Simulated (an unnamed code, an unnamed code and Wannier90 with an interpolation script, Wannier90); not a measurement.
Planning a run of the unnamed code on TiZnBi2O6 (P4mm). The input:

```yaml
crystal:
  lattice:
    - [5.300761, 0.0, 0.0]
    - [0.0, 5.300761, 0.0]
    - [0.0, 0.0, 4.995445]
  atoms:
    - { symbol: Ti, position: [0.5, 0.5, 0.414067] }
    - { symbol: Zn, position: [0.0, 0.0, 0.447087] }
    - { symbol: Bi, position: [0.0, 0.5, 0.999853] }
    - { symbol: Bi, position: [0.5, 0.0, 0.999853] }
    - { symbol: O, position: [0.257147, 0.257147, 0.27283] }
    - { symbol: O, position: [0.257147, 0.742853, 0.27283] }
    - { symbol: O, position: [0.0, 0.0, 0.829198] }
    - { symbol: O, position: [0.5, 0.5, 0.771623] }
    - { symbol: O, position: [0.742853, 0.742853, 0.27283] }
    - { symbol: O, position: [0.742853, 0.257147, 0.27283] }
kpoints:
  mp_grid: { grid: [4, 4, 4] }
hamiltonian:
  xc: lda
scf:
  occupations: { method: fixed }
  n_extra_bands: 74
output:
  wannier:
    kmesh: [8, 8, 8]
    projections:
      - { species: Bi, l: p, shell: 6 }
      - { species: O, l: p, shell: 2 }
      - { species: Ti, l: d, shell: 3 }
      - { species: Zn, l: d, shell: 3 }
    minimise: false
    seedname: w
    disentanglement: { window: [2.72, 16.12], frozen_window: [2.72, 13.12] }
```

```sh
dft run input.yaml --threads 8 --pin off --max-ram 18432MiB --backend cpu --events-out ev --progress --plain --runs-dir out
```

Q: How long will it take on 8 threads of Arm Neoverse V2, shared host, and how much memory?

It took 33 s; on shared hardware allow 17 s to 67 s. Peak host memory was 3.6 GiB.

[Paths, hosts, dates, memory and timing lines, banners, echoed tables and standing remarks are left out of the program output.]

[Logs are printed without paths, hosts, clocks, repeated set-up lines and the standing remarks that a program may print on its own settings, such as how far it seeks lower states.]

[Runs of the session that timed out or met a known fault of the program may be left out.]

[Hosts, paths, dates, database ids (printed as entryN), source tags and the programs' standing remarks are cut or masked in the printed files.]
